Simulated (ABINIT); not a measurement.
An input for ABINIT 10.8.3 (BiTeI (P3m1)):

```
acell 3*1.0 Angstrom
rprim 
  4.339000001720 -0.000000000399 0.000000000000
  -2.169500000514 3.757684228710 0.000000000000
  0.000000000000 0.000000000000 6.854000000000
ntypat 3
znucl 83 52 53
natom 3
typat 1 2 3
xred 
  -0.000000000000 -0.000000000000 0.921045105949
  0.666666666667 0.333333333333 0.674954292903
  0.333333333333 0.666666666667 0.223300591148
pp_dirpath "pseudos"
pseudos "Bi.upf, Te.upf, I.upf"
ecut 34
ngkpt 3 3 2
nshiftk 1
shiftk 0 0 0
kptopt 1
chksymbreak 0
istwfk *1
occopt 1
irdwfk 1
optdriver 3
nband 257
ecuteps 5.6
inclvkb 2
awtr 1
symchi 1
ppmfrq 30 eV
indata_prefix "in"
outdata_prefix "out"
tmpdata_prefix "tmp"
```

```sh
OMP_NUM_THREADS=1 mpirun -n 8 abinit run.abi > log
```

Q: Estimate wall time and host memory on 8 MPI ranks of Arm Neoverse V1, shared host.

It took 54 s; on shared hardware allow 27 s to 1.8 min. Peak host memory was 2.3 GiB.

[Paths, hosts, dates, memory and timing lines, banners, echoed tables and standing remarks are left out of the program output.]

[Logs are printed without paths, hosts, clocks, repeated set-up lines and the standing remarks that a program may print on its own settings, such as how far it seeks lower states.]

[Runs of the session that timed out or met a known fault of the program may be left out.]

[Hosts, paths, dates, database ids (printed as entryN), source tags and the programs' standing remarks are cut or masked in the printed files.]

[G0W0 gaps are taken among the corrected bands and points alone; a level outside them can change the order at an edge.]

[Where the unnamed code stands beside ABINIT at settings called matched, ABINIT's density can come from a denser mesh and the files from another edition; pairs whose starting gaps differed by over 0.03 eV were left out, so agreement reads better than it is.]
